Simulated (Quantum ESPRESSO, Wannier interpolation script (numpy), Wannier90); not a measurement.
# Turning the moments of MnS, part 2 of 2

The moments of MnS are set along different axes. Does the Hall vector follow them, and does its size change?

Quantum ESPRESSO and Wannier90; PBE with U = 4 eV on Mn, plane waves, spinors with spin–orbit coupling; Wannier interpolation.

So far. Step 7 (Self-consistent run, Quantum ESPRESSO): The run ends ferromagnetic, in the typed pattern.

### 8. Wannier90

Level of this step: PBE+U plane-wave DFT on spinors with spin-orbit coupling, PseudoDojo norm-conserving fully relativistic potentials; Wannier functions (Wannier90).

Wannier90 is run for this member, with up to 200 localisation steps.

Input file w.win:

```
num_wann = 20
num_bands = 32
exclude_bands = 1-8
dis_win_max = 19.31
dis_froz_max = 11.51
dis_num_iter = 200
dis_conv_tol = 1e-7
dis_mix_ratio = 0.8
num_iter = 200
conv_tol = 1e-6
conv_window = 4
num_print_cycles = 50
guiding_centres = true
spinors = true
spn_formatted = true
write_u_matrices = true
begin projections
f=0.000000,0.000000,0.000000:s;d
f=0.250000,0.250000,0.250000:s;p
end projections
begin unit_cell_cart
ang
 0.00000000 2.80000000 2.80000000
 2.80000000 0.00000000 2.80000000
 2.80000000 2.80000000 0.00000000
end unit_cell_cart
begin atoms_frac
Mn 0.00000000 0.00000000 0.00000000
S 0.25000000 0.25000000 0.25000000
end atoms_frac
mp_grid = 4 4 4
begin kpoints
 0.0000000000 0.0000000000 0.0000000000
 0.0000000000 0.0000000000 0.2500000000
 0.0000000000 0.0000000000 0.5000000000
 ... (the rest of the uniform mesh)
end kpoints
```

Started as:

```console
OMP_NUM_THREADS=1 mpirun -n 4 wannier90.x w > wannier90.out
```

The program printed:

```text
[excerpt: banners, tables of k-points and intermediate centres left out]
                                    SYSTEM
                                    ------
                              Lattice Vectors (Ang)
                    a_1     0.000000   2.800000   2.800000
                    a_2     2.800000   0.000000   2.800000
                    a_3     2.800000   2.800000   0.000000
                   Unit Cell Volume:      43.90400  (Ang^3)
                        Reciprocal-Space Vectors (Ang^-1)
                    b_1    -1.121997   1.121997   1.121997
[...]
 All done: wannier90 exiting
```

Read from the output:

```yaml
gauge_invariant_spread: 23.35 Å²
diagonal_spread: 1.101 Å²
off_diagonal_spread: 6.949 Å²
total_spread: 31.40 Å²
```

Interpolated by postw90 (geninterp) along a path through the zone, the model misses the run's bands near the Fermi energy by 80 meV r.m.s. (406 meV at most).

### 9. Berry-phase sums

The same sums are made on Wannier90's model.

Input file berry.in:

```
seed = w
model = wannier90
reduce_mesh = true
fermi_energy = 7.85220
temperature = 300
threads = 4
moments = 2.517 2.517 -2.517  0.030 0.030 -0.030
meshes = 32 32 32  64 64 64  96 96 96
outer_window = -6.41 19.31
frozen_window = -6.41 11.51
broadening = 0.05
plane = -0.0 -0.5 -0.5  0 1 0  0 0 1
plane_points = 61
filled_bands = 13
```

Started as:

```console
python berry.py berry.in
```

The program printed:

```text
Wannier interpolation of Berry-phase quantities

 bands 32, functions 20, k-points 64 (4 4 4), neighbours 8
 states in the outer window: 27 to 31; frozen: 17 to 19
 subspace: Omega_I = 23.3524 A^2 [...]; least singular value of the projections 1.90e-05; [...]; share on the trial orbitals 0.9433
 total spread 31.4032 A^2
   n      centre (A)                     spread (A^2)
   1    0.0866    0.0864   -0.0906     3.0495
   2    1.1523    1.1523   -1.1378     6.3423
   3    0.0026    0.0026   -0.0157     1.0732
   4    0.0006    0.0006   -0.0037     0.6953
   5   -0.0050   -0.0749    0.0037     1.2996
   6   -0.0017   -0.0119    0.0020     0.7626
[...]
sums are averaged over 6 operations of the point group (3 with time reversal)
 model ready after 0 s

 anomalous Hall conductivity at the Fermi level (S/cm)
   mesh            T = 0: yz          zx          xy    |  T: yz          zx          xy       seconds   points summed
   32   32   32          0.0         0.0         0.0  |         0.0         0.0         0.0       6.2     32768
   64   64   64         -0.5        -0.5         0.5  |        -0.5        -0.5         0.5       8.3     45056
   96   96   96         -0.3        -0.3         0.3  |        -0.3        -0.3         0.3      27.1    149504
 mesh 32 32 32: spin Hall z:xy x:yz y:zx      -2.2      -2.2      -2.2; orbital    -151.3    -151.3    -151.3; Nernst   0.000   0.000   0.000
 mesh 64 64 64: spin Hall z:xy x:yz y:zx      -2.0      -2.0      -2.0; orbital    -150.6    -150.6    -150.6; Nernst   0.000   0.000   0.000
 mesh 96 96 96: spin Hall z:xy x:yz y:zx      -2.1      -2.1      -2.1; orbital    -150.6    -150.6    -150.6; Nernst   0.000   0.000   0.000
 largest part removed by the averaging on the shifted mesh 32 32 32 (noise of model and mesh): ahc 0, shc 0, ohc 4

 at the Fermi level, T = 300 K: states below 13.000, density of states 0.000 /eV a cell
[...]
plasma energies xx yy zz (eV):    0.000    0.000    0.000
 spin moment of the model (muB):    2.886    2.886   -2.886
 orbital moment about the atoms (muB):   0.0032   0.0032  -0.0032
 spin Hall conductivity ((hbar/e) S/cm); rows current, columns field
   x         0.0       -0.7       -0.7
             1.0       -0.1       -2.1
             1.0        2.1        0.1
   y         0.1       -1.0        2.1
             0.7        0.0        0.7
            -2.1       -1.0       -0.1
   z         0.1       -2.1        1.0
             2.1       -0.1       -1.0
            -0.7        0.7        0.0
 orbital (atom-centred) Hall conductivity ((hbar/e) S/cm); rows current, columns field
   x         0.0        2.6        2.6
            -1.9        4.9     -150.6
            -1.9      150.6       -4.9
   y        -4.9        1.9      150.6
            -2.6        0.0       -2.6
          -150.6        1.9        4.9
   z        -4.9     -150.6       -1.9
           150.6        4.9        1.9
             2.6       -2.6        0.0
[...]
curvature map on 61 x 61 points: largest |Omega| x y z (A^2)        1.0        0.9        1.0

 hybrid Wannier centres of the lowest 13 bands of the model
   normal  place   least direct gap (eV)   Chern number
   b1      0.0          1.311                  0
   b1      0.5          3.532                  0
   b2      0.0          1.311                  0
   b2      0.5          3.532                  0
   b3      0.0          1.311                  0
   b3      0.5          3.541                  0

 done after 47 s
```

It took 47 s on 4 threads; peak memory 0.16 GiB; 2.8 min of CPU time.

The model misses the run's bands near the Fermi energy by more than 50 meV r.m.s. or 400 meV, so its sums are not taken as properties.

Numbers from this step:

- least singular value of the projections: 1.90e-5
- miss along the path near the Fermi energy, r.m.s.: 0.0796 eV
- miss along the path near the Fermi energy, largest: 0.4064 eV

### 10. Results

```
comparison : none obtained
```

What this shows: Fewer than two runs gave values that stand (spin along (0.00, 1.00, 0.00): the model missed its limits and spin along (0.58, 0.58, -0.58): the model missed its limits), so the series gives no comparison.

[Logs and program files are shortened in this print: banners, set-up blocks, solver, clock and traceback lines can be left out without a mark of their own.]

[Logs are printed without paths, hosts, clocks, repeated set-up lines and the standing remarks that a program may print on its own settings, such as how far it seeks lower states.]

[Hosts, paths, dates, database ids (printed as entryN), source tags and the programs' standing remarks are cut or masked in the printed files.]

[Where a cell is said to come from a database of computed structures, the database is the Materials Project.]

[Lattice constants of own cells that a recipe calls measured were typed without a cited source.]

[This study's Quantum ESPRESSO runs used version 7.5.]
